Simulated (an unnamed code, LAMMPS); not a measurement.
## A ladder of settings on glassy 74SiO2-21Na2O-5TiO2 (mol %) (117 atoms)

One fixed geometry of glassy 74SiO2-21Na2O-5TiO2 (mol %) (117 atoms) is solved on a ladder of settings. A setting counts as converged where the r.m.s. difference of forces stays under 1 % of the r.m.s. force.

Main program and level: unnamed code; Kohn-Sham DFT, PBE, PAW (set soft_2), plane waves.

## (1) The starting structure

The cell holds 117 atoms: 29 Si, 16 Na, 2 Ti and 70 O. Cell: a = 11.774 Å, b = 11.774 Å, c = 11.774 Å, α = 90.0°, β = 90.0°, γ = 90.0°. 117 atoms (29 Si, 16 Na, 2 Ti, 70 O) placed at random at 2.42 g/cm³, melted at 4000 K for 10 ps at fixed volume with the Morse and Coulomb pair potential with partial charges (Pedone, Malavasi, Menziani, Cormack and Segre, J. Phys. Chem. B 110, 11780 (2006)). Quenched from 4000 K to 300 K at 8 K/ps and fixed volume, held 10 ps at zero pressure, then minimised at fixed cell.

Limits known from the start: The quench rate of 8 K/ps far exceeds what a furnace or splat quench reaches, so expect more defects and frozen-in strain than in a real sample. The network of bonds at the start is that of the classical potential that made the cell, and needn't be the one that DFT or experiment would give. Only the Γ point is sampled in the main run, in a cell whose shortest periodic width is 12 Å.

## (2) How the cell was made

A classical potential makes the cell.

This step: classical MD, Morse and Coulomb pair potential with partial charges (Pedone, Malavasi, Menziani, Cormack and Segre, J. Phys. Chem. B 110, 11780 (2006)) (LAMMPS 22 Jul 2025 - Update 4).

Contents of in.lmp:

```
# melt-quench of Si29Na16Ti2O70
units metal
atom_style charge
boundary p p p
region box block 0 11.8106 0 11.8106 0 11.8106
create_box 4 box
mass 1 28.0850   # Si
mass 2 22.9898   # Na
mass 3 47.8670   # Ti
mass 4 15.9990   # O
create_atoms 1 random 29 735690 NULL overlap 1.5 maxtry 2000
create_atoms 2 random 16 735697 NULL overlap 1.5 maxtry 2000
create_atoms 3 random 2 735704 NULL overlap 1.5 maxtry 2000
create_atoms 4 random 70 735711 NULL overlap 1.5 maxtry 2000
pair_style hybrid/overlay pedone 5.5 coul/long 8.0
pair_coeff * * coul/long
pair_coeff 1 4 pedone 0.340554 2.006700 2.100000 1   # Si-O
pair_coeff 2 4 pedone 0.023363 1.763867 3.006315 5   # Na-O
pair_coeff 3 4 pedone 0.024235 2.254703 2.708943 1   # Ti-O
pair_coeff 4 4 pedone 0.042395 1.379316 3.618701 22   # O-O
set type 1 charge 2.4
set type 2 charge 0.6
set type 3 charge 2.4
set type 4 charge -1.2
kspace_style pppm 1.0e-4
neigh_modify delay 0 every 1 check yes
thermo_style custom step time temp pe press density
thermo_modify norm yes
timestep 0.002
thermo 100
min_style cg
minimize 1e-4 1e-4 200 2000
reset_timestep 0
velocity all create 4000 735691 mom yes dist gaussian
# [... 14 lines left out ...]
thermo 1666
fix md all npt temp 300 300 0.2 iso 0 0 2
run 5000 post no
unfix md
thermo 100
min_style cg
minimize 0 1e-3 2000 20000
write_dump all custom glass.dump id type xs ys zs modify sort id
```

On the command line:

```
$ lmp -in in.lmp -log none -nocite
```

Numbers of over 12 decimals in the logs are rounded to 6 here.

Log:

```text
LAMMPS (22 Jul 2025 - Update 4)
Created orthogonal box = (0 0 0) to (11.8106 11.8106 11.8106)
Created 29 atoms
Created 16 atoms
Created 2 atoms
Created 70 atoms
PPPM initialization ...
  G vector (1/distance) = 0.37493179
  grid = 12 12 12
  estimated relative force accuracy = 8.0240201e-05
   Step          Time           Temp          PotEng         Press         Density
         0   0              0             -3.0124704      462269.4       2.4169973
        85   0.17           0             -14.633884     -5636.7504      2.4169973
Minimization stats:
  Stopping criterion = energy tolerance
[... 37 lines left out ...]
    241570   483.14         300.35142     -14.759877     -1689.2069      2.452026
    242250   484.5          296.44048     -14.761515     -3175.0984      2.4396654
   Step          Time           Temp          PotEng         Press         Density
    242250   484.5          296.44048     -14.761517     -3176.1884      2.4396654
    242272   484.544        296.44048     -14.797863     -4061.8322      2.4396654
Minimization stats:
  Stopping criterion = linesearch alpha is zero
  Energy initial, next-to-last, final =
      -14.761516770968  -14.7978627280996  -14.7978627280996
  Force two-norm initial, final = 14.080166 0.4584081
  Iterations, force evaluations = 22 75
```

## (3) Plane-wave single point

The first run fixes the reference, at a cutoff of 420 eV.

Contents of input.yaml:

```yaml
crystal:
  lattice:
    - [11.77391, 0.0, 0.0]
    - [0.0, 11.77391, 0.0]
    - [0.0, 0.0, 11.77391]
  atoms:
    - { symbol: Si, position: [0.26874, 0.97354, 0.16403] }
    - { symbol: Si, position: [0.57297, 0.56437, 0.39304] }
    - { symbol: Si, position: [0.7811, 0.63945, 0.10448] }
    - { symbol: Si, position: [0.74815, 0.20479, 0.57994] }
    - { symbol: Si, position: [0.79276, 0.46574, 0.51745] }
    - { symbol: Si, position: [0.95432, 0.40158, 0.89542] }
    - { symbol: Si, position: [0.97286, 0.14834, 0.859] }
    - { symbol: Si, position: [0.77723, 0.06798, 0.1793] }
    - { symbol: Si, position: [0.44296, 0.65675, 0.60961] }
    - { symbol: Si, position: [0.06134, 0.28058, 0.35301] }
    - { symbol: Si, position: [0.86422, 0.95274, 0.57708] }
    - { symbol: Si, position: [0.77915, 0.56333, 0.76714] }
    - { symbol: Si, position: [0.53784, 0.48973, 0.79392] }
    - { symbol: Si, position: [0.48984, 0.37678, 0.21993] }
    - { symbol: Si, position: [0.01581, 0.94164, 0.17777] }
    - { symbol: Si, position: [0.52656, 0.9145, 0.60204] }
    - { symbol: Si, position: [0.05315, 0.51096, 0.4648] }
    - { symbol: Si, position: [0.16125, 0.56933, 0.91571] }
    - { symbol: Si, position: [0.99428, 0.75814, 0.97957] }
    - { symbol: Si, position: [0.3963, 0.14209, 0.31417] }
    - { symbol: Si, position: [0.30163, 0.90793, 0.90048] }
    - { symbol: Si, position: [0.36385, 0.42152, 0.9884] }
    - { symbol: Si, position: [0.62856, 0.05938, 0.40853] }
    - { symbol: Si, position: [0.83191, 0.82579, 0.80556] }
    - { symbol: Si, position: [0.6795, 0.86803, 0.02259] }
    - { symbol: Si, position: [0.53486, 0.9788, 0.85294] }
    - { symbol: Si, position: [0.71062, 0.18198, 0.84682] }
    - { symbol: Si, position: [0.3194, 0.09286, 0.57011] }
    - { symbol: Si, position: [0.17973, 0.65529, 0.65995] }
    - { symbol: Na, position: [0.9296, 0.03143, 0.38469] }
    - { symbol: Na, position: [0.47909, 0.68251, 0.95258] }
    - { symbol: Na, position: [0.13553, 0.97709, 0.4193] }
    - { symbol: Na, position: [0.20161, 0.20936, 0.08278] }
    - { symbol: Na, position: [0.98408, 0.22536, 0.1282] }
    - { symbol: Na, position: [0.9289, 0.72874, 0.38259] }
    - { symbol: Na, position: [0.4392, 0.23411, 0.79744] }
    - { symbol: Na, position: [0.40511, 0.3632, 0.56833] }
    - { symbol: Na, position: [0.94195, 0.49559, 0.23106] }
    - { symbol: Na, position: [0.46701, 0.82876, 0.32201] }
    - { symbol: Na, position: [0.16678, 0.74056, 0.30301] }
    - { symbol: Na, position: [0.74597, 0.30004, 0.32388] }
    - { symbol: Na, position: [0.22897, 0.16231, 0.84306] }
    - { symbol: Na, position: [0.73651, 0.79587, 0.33201] }
    - { symbol: Na, position: [0.21976, 0.47668, 0.22123] }
    - { symbol: Na, position: [0.07124, 0.20052, 0.60031] }
    - { symbol: Ti, position: [0.73502, 0.34773, 0.06435] }
    - { symbol: Ti, position: [0.11013, 0.93961, 0.69466] }
    - { symbol: O, position: [0.4276, 0.00949, 0.59146] }
    - { symbol: O, position: [0.83599, 0.12829, 0.87577] }
    - { symbol: O, position: [0.26898, 0.52146, 0.98173] }
    - { symbol: O, position: [0.1036, 0.67973, 0.97283] }
    - { symbol: O, position: [0.19237, 0.9384, 0.82931] }
    - { symbol: O, position: [0.96059, 0.81145, 0.85637] }
    - { symbol: O, position: [0.31933, 0.3042, 0.94622] }
    - { symbol: O, position: [0.02519, 0.07338, 0.76035] }
    - { symbol: O, position: [0.60879, 0.09239, 0.8668] }
    - { symbol: O, position: [0.66328, 0.52981, 0.82795] }
    - { symbol: O, position: [0.88745, 0.67517, 0.01655] }
    - { symbol: O, position: [0.97414, 0.28672, 0.82074] }
    - { symbol: O, position: [0.40487, 0.41295, 0.11956] }
    - { symbol: O, position: [0.76846, 0.19256, 0.13047] }
    - { symbol: O, position: [0.06073, 0.15991, 0.40739] }
    - { symbol: O, position: [0.90825, 0.02766, 0.18339] }
    - { symbol: O, position: [0.21245, 0.0173, 0.60242] }
    - { symbol: O, position: [0.29049, 0.93774, 0.03454] }
    - { symbol: O, position: [0.06853, 0.46628, 0.92609] }
    - { symbol: O, position: [0.13524, 0.00572, 0.17177] }
    - { symbol: O, position: [0.72756, 0.06359, 0.31154] }
    - { symbol: O, position: [0.6098, 0.34481, 0.16476] }
    - { symbol: O, position: [0.76768, 0.52572, 0.63619] }
    - { symbol: O, position: [0.76412, 0.87, 0.91483] }
    - { symbol: O, position: [0.6887, 0.28918, 0.92661] }
    - { symbol: O, position: [0.68806, 0.7418, 0.0745] }
    - { symbol: O, position: [0.71682, 0.2059, 0.71114] }
    - { symbol: O, position: [0.56202, 0.89682, 0.96081] }
    - { symbol: O, position: [0.52857, 0.38635, 0.71361] }
    - { symbol: O, position: [0.13871, 0.78333, 0.66695] }
    - { symbol: O, position: [0.48348, 0.78692, 0.58762] }
    [... 33 atom lines left out ...]
    - { symbol: O, position: [0.51343, 0.06952, 0.33697] }
    - { symbol: O, position: [0.5076, 0.47812, 0.3085] }
    - { symbol: O, position: [0.49576, 0.57933, 0.50789] }
    - { symbol: O, position: [0.02081, 0.87224, 0.29167] }
    - { symbol: O, position: [0.58776, 0.68404, 0.34157] }
    - { symbol: O, position: [0.8307, 0.65592, 0.22596] }
kpoints:
  mp_grid: { grid: [1, 1, 1] }
hamiltonian:
  xc: pbe
scf:
  occupations: { method: fixed }
output:
  forces: true
  stress: true
  populations: true
  dos:
    method: { smearing: { sigma: 0.1 } }
    de: 0.1
    projected: { site_lists: { Na: [Na], O: [O], Si: [Si], Ti: [Ti] } }
  eigenvalues: true
  write_density: true
  write_potential: true
  volumetric_format: npy
```

On the command line:

```
$ dft run input.yaml --threads 8 --pin off --max-ram 15872MiB --backend cpu --events-out ev --progress --plain --runs-dir out
```

Log:

```text
Engine: dft, x86_64-unknown-linux-gnu
Pseudopotentials: kind: paw
Pseudopotential: Si, paw, valence charge 4, recommended cutoff 420 eV (normal), Si.paw
Pseudopotential: Na, paw, valence charge 9, recommended cutoff 420 eV (normal), Na.paw
Pseudopotential: Ti, paw, valence charge 12, recommended cutoff 420 eV (normal), Ti.paw
Pseudopotential: O, paw, valence charge 6, recommended cutoff 420 eV (normal), O.paw
Functional definition: PBE
  parameter kappa = 0.804
  parameter beta = 0.066725
  exchange = pbe_x(kappa = kappa, mu = beta*pi^2/3)
  correlation = pbe_c(beta = beta)
Crystal: 117 atoms, lattice volume = 1632.158 Å³
Basis set: ecut = 420 eV, 31919 PW (Γ), exchange–correlation on 160×160×160 points (8 copies of the dense FFT grid, shifted against one another)
Bands: 469, of which v1, the nominal top of the filled ones, is band 352 counted from 1 (351 counted from 0)
Symmetry: 1 space group operations
Space group: P1 (ITA 1), of the structure as read, at distance tolerance 1.2e-4 Å
k-points: 1
Non-local potential: Si, projectors of the file, l = 0: 2, l = 1: 2, l = 2: 2
Non-local potential: Na, projectors of the file, l = 0: 3, l = 1: 2, l = 2: 1
Non-local potential: Ti, projectors of the file, l = 0: 3, l = 1: 2, l = 2: 3, l = 3: 1
Non-local potential: O, projectors of the file, l = 0: 2, l = 1: 2, l = 2: 1
PAW form: soft (Blöchl's): semilocal exchange-correlation on the pseudo side does not see the compensation charge
PAW one-centre angular grid: Si, 110 points (default); XC on 64 Gauss nodes
PAW one-centre angular grid: Na, 110 points (default); XC on 64 Gauss nodes
PAW one-centre angular grid: Ti, 590 points (default); XC on 64 Gauss nodes
PAW one-centre angular grid: O, 110 points (default); XC on 64 Gauss nodes
Initial density: superposition of atomic densities (neutral atoms: chi_scale 0, normalization atom), corrected by the library's trained network
Initial wavefunctions: pseudopotential atomic-orbital guess
Functional: x = pbe(κ = 0.804, μ = 0.219515), c = pbe(β = 0.066725)
SCF iter   1: F=—  HF=-87060.071400 eV  |F-HF|=—  |Δ(HF+E_count)|=         —  Δρ=2.41e-3  dr2=1.69e-1  ethr=1.77e-3  ⟨swp⟩=4.0  Hψ=1823  notcnv=0  defer=114
preconditioner: auto → Resta (q_TF=auto, 2.372 Å⁻¹)  ε∞=2.8  [insulator: Δε(μ)=1.701 eV  Ē_g=17.499 eV  n_scr=364 (ndim 8)  ℏωp=23.5 eV  f_vac=0.189  ε∞_Penn≈2.8]
SCF iter   2: F=—  HF=-87060.046899 eV  |F-HF|=—  |Δ(HF+E_count)|=   2.45e-2  Δρ=1.29e-3  dr2=3.89e-2  ethr=2.40e-5  ⟨swp⟩=2.0  Hψ=755  notcnv=0  defer=115
SCF iter   3: F=—  HF=-87060.044340 eV  |F-HF|=—  |Δ(HF+E_count)|=   2.56e-3  Δρ=6.13e-4  dr2=1.15e-2  ethr=5.53e-6  ⟨swp⟩=2.0  Hψ=583  notcnv=0  defer=115
SCF iter   4: F=—  HF=-87060.042888 eV  |F-HF|=—  |Δ(HF+E_count)|=   1.45e-3  Δρ=2.89e-4  dr2=1.78e-3  ethr=1.63e-6  ⟨swp⟩=2.0  Hψ=587  notcnv=0  defer=115
SCF iter   5: F=—  HF=-87060.042901 eV  |F-HF|=—  |Δ(HF+E_count)|=   1.32e-5  Δρ=2.23e-4  dr2=1.00e-3  ethr=2.53e-7  ⟨swp⟩=2.0  Hψ=714  notcnv=0  defer=115
SCF iter   6: F=—  HF=-87060.042804 eV  |F-HF|=—  |Δ(HF+E_count)|=   9.69e-5  Δρ=6.26e-5  dr2=7.20e-5  ethr=1.42e-7  ⟨swp⟩=2.0  Hψ=714  notcnv=0  defer=112
SCF iter   7: F=—  HF=-87060.042876 eV  |F-HF|=—  |Δ(HF+E_count)|=   7.17e-5  Δρ=2.24e-5  dr2=9.14e-6  ethr=1.02e-8  ⟨swp⟩=2.0  Hψ=821  notcnv=0  defer=109
SCF iter   8: F=—  HF=-87060.042884 eV  |F-HF|=—  |Δ(HF+E_count)|=   7.74e-6  Δρ=1.30e-5  dr2=2.81e-6  ethr=1.30e-9  ⟨swp⟩=2.0  Hψ=598  notcnv=0  defer=110
SCF iter   9: F=—  HF=-87060.042884 eV  |F-HF|=—  |Δ(HF+E_count)|=   7.01e-7  Δρ=5.19e-6  dr2=5.43e-7  ethr=3.99e-10  ⟨swp⟩=2.0  Hψ=711  notcnv=0  defer=110
SCF iter  10: F=—  HF=-87060.042884 eV  |F-HF|=—  |Δ(HF+E_count)|=   1.34e-7  Δρ=2.79e-6  dr2=1.54e-7  ethr=7.71e-11  ⟨swp⟩=3.0  Hψ=713  notcnv=0  defer=110
SCF iter  11: F=-87060.042885 eV  HF=-87060.042884 eV  |F-HF|=1.86e-8  |Δ(HF+E_count)|=   2.41e-8  Δρ=1.00e-6  dr2=1.94e-8  ethr=1.42e-11  ⟨swp⟩=21.0  Hψ=4092  notcnv=0
SCF 1 converged in 11 iterations: F = -87060.042885 eV  dr2 = 1.94e-8
  greatest PAW one-centre occupation: 0.999 electrons in one spin orbital (limit 2), on the Na atom at site 42 (counted from 0), in its partial waves of l = 0
SCF converged after 11 iterations
Free energy (F): -87060.042885 eV
Harris-Foulkes:  -87060.042884 eV  (|F-HF|=1.86e-8)
Internal energy: -87060.042885 eV  (E = F + TS)
E sigma→0 (E₀):  -87060.042885 eV
Fermi energy:    4.258686 eV
--- Per-component energies (eV) ---
  E_band       = -6199.764935
  E_kinetic    = 16306.538888
  E_local      = -63295.472254  (includes V_loc(G=0)·N_el)
  E_nonlocal   = 5922.173364
  E_hartree    = 23789.543216
  E_xc         = -7658.500880
  E_vxc        = -9090.427387  (∫ρ·V_xc dr)
  E_paw        = -32306.642107  (= ΣΔE_a)
  E_vpaw       = -3621.840764  (= ΣTr[D̂ρ^β])
  E_aug_tail   = 0.179651  (compensation charges beyond the density's cutoff)
  E_ewald      = -29817.862763
  E_smearing   = -0.000000  (= −TS)
  E_closure    = -0.000000  (closes the sum)
  Σ components = -87060.042885   (vs F -87060.042885, Δ=0.00e0)
--- Forces (eV/Å), atoms counted from 1 ---
  atom   1  Si    -0.21879906    -1.40317566     0.11627019
  atom   2  Si     0.48281946     0.49745260     0.84563725
  atom   3  Si     1.76362462     1.24872266    -0.67809596
  atom   4  Si     0.32405795    -1.39261581     0.00151157
  atom   5  Si    -0.09617720    -0.16395805     1.08675864
  atom   6  Si    -0.95471722    -0.61977518    -0.66401454
  atom   7  Si    -0.96097665     1.29625629     0.31123671
  atom   8  Si    -0.54953257    -0.52580701    -0.48695631
  atom   9  Si     0.78867164    -0.44481467     0.35994498
  atom  10  Si    -1.14662461     1.21596141    -0.48593966
  atom  11  Si    -1.05924112     0.18794782     1.05967668
  atom  12  Si     0.42072282    -0.22646729    -0.24256513
  atom  13  Si    -0.28867165    -0.23048302    -1.74069047
  atom  14  Si     0.88297603    -0.50820578    -0.27447822
[...]
atom 116  O      0.16405777     1.69317378    -0.91663129
  atom 117  O      0.45799097     0.33939796     2.17545822
  max |Σ_I F_I| component: 1.18e-4 eV/Å
--- Stress (GPa, compression-positive) ---
        7.180332      -0.212156       0.659324
       -0.212157       3.243010       0.287845
        0.659324       0.287846       4.852153
  P = ⅓ Tr σ = 5.0918 GPa (50.918 kbar)
--- Band table (eV) ---
  k-point 0: bands = ["-54.2304", "-53.5066", "-47.4770", "-47.1495", [... 453 levels ...], "13.3248", "13.3822", "13.4392", "13.4709", "13.5164", "13.5384", "13.5568", "13.6031", "13.6505", "13.6583", "13.7064", "13.7287"]
--- Löwdin populations: 117 sites ---
  site symbol       q [e]
     0     Si      2.3021
     1     Si      2.2859
     2     Si      2.3354
[...]
116      O      6.9963
  spilling = 0.010279 (of n_electrons = 704.000000)
```

Elapsed: 6.5 s, on 8 threads of AMD EPYC 9R45, shared host; peak memory 2.5 GiB.

In the SCF lines HF is the Harris–Foulkes energy and dr2 the Hartree energy of the density residual, in eV; the loop may stop once dr2 is under the threshold and the program's other checks hold. Hψ counts applications of the Hamiltonian.

Numbers from this run:

```
free energy                                      : -87060.0429 eV
free energy per atom                             : -744.1029 eV/atom
SCF cycles                                       : 11
pressure                                         : 5.092 GPa
r.m.s. force component                           : 0.8363 eV/Å
longest force                                    : 2.836 eV/Å
Fermi energy                                     : 4.259 eV
gap (highest filled to lowest empty level) : 1.297 eV
spilling of the projection                       : 0.01028
```

The r.m.s. force component of 0.84 eV/Å and the pressure of 5.1 GPa set the scale for the differences below.

## (4) Accuracy high

The program's preset is set to high. The cutoff stays at 420 eV, so this doesn't test the plane-wave basis.

input.yaml, the sections that differ from step 3:

```yaml
output:
  forces: true
  stress: true
  populations: true
  dos:
    method: { smearing: { sigma: 0.08 } }
    de: 0.1
    projected: { site_lists: { Na: [Na], O: [O], Si: [Si], Ti: [Ti] } }
  eigenvalues: true
accuracy: high
# crystal, kpoints, hamiltonian, scf: as in step 3
```

Log:

```text
[...]
Crystal: 117 atoms, lattice volume = 1632.158 Å³
Basis set: ecut = 420 eV, 31919 PW (Γ), exchange–correlation on 180×180×180 points (8 copies of the dense FFT grid, shifted against one another)
Bands: 469, of which v1, the nominal top of the filled ones, is band 352 counted from 1 (351 counted from 0)
Symmetry: 1 space group operations
[...]
k-points: 1
[...]
SCF iter   1: F=—  HF=-87060.071541 eV  |F-HF|=—  |Δ(HF+E_count)|=         —  Δρ=2.41e-3  dr2=1.69e-1  ethr=1.77e-3  ⟨swp⟩=4.0  Hψ=1823  notcnv=0  defer=114
[...]
SCF iter  12: F=—  HF=-87060.042884 eV  |F-HF|=—  |Δ(HF+E_count)|=   1.96e-8  Δρ=5.78e-7  dr2=5.06e-9  ethr=2.64e-12  ⟨swp⟩=2.0  Hψ=594  notcnv=0
SCF iter  13: F=-87060.042884 eV  HF=-87060.042884 eV  |F-HF|=1.60e-10  |Δ(HF+E_count)|=   1.83e-9  Δρ=2.11e-7  dr2=8.06e-10  ethr=1.00e-12  ⟨swp⟩=4.0  Hψ=1637  notcnv=0
SCF 1 converged in 13 iterations: F = -87060.042884 eV  dr2 = 8.06e-10
[...]
SCF converged after 13 iterations
Free energy (F): -87060.042884 eV
[...]
Internal energy: -87060.042884 eV  (E = F + TS)
E sigma→0 (E₀):  -87060.042884 eV
Fermi energy:    4.258669 eV
[...]
Σ components = -87060.042884   (vs F -87060.042884, Δ=0.00e0)
--- Forces (eV/Å), atoms counted from 1 ---
  atom   1  Si    -0.21880496    -1.40316182     0.11625660
  atom   2  Si     0.48282654     0.49745608     0.84563728
  atom   3  Si     1.76363156     1.24872490    -0.67808338
  atom   4  Si     0.32405340    -1.39263230     0.00152253
[...]
atom 117  O      0.45799149     0.33939697     2.17545966
  max |Σ_I F_I| component: 3.22e-5 eV/Å
--- Stress (GPa, compression-positive) ---
        7.180331      -0.212158       0.659325
       -0.212159       3.243012       0.287845
        0.659325       0.287845       4.852153
  P = ⅓ Tr σ = 5.0918 GPa (50.918 kbar)
--- Band table (eV) ---
[...]
--- Löwdin populations: 117 sites ---
  site symbol       q [e]
     0     Si      2.3021
     1     Si      2.2859
     2     Si      2.3354
[...]
116      O      6.9963
  spilling = 0.010279 (of n_electrons = 704.000000)
```

The job ended after 7.1 s (8 threads; peak memory 2.6 GiB).

Forces differ from the reference by 0.009 meV/Å r.m.s., 0.0011 % of their size, well within a tolerance of 1 %.

(Part 1 of 4 ends here.)

[Logs are printed without paths, hosts, clocks, repeated set-up lines and the standing remarks that a program may print on its own settings, such as how far it seeks lower states.]

[Hosts, paths, dates, database ids (printed as entryN), source tags and the programs' standing remarks are cut or masked in the printed files.]
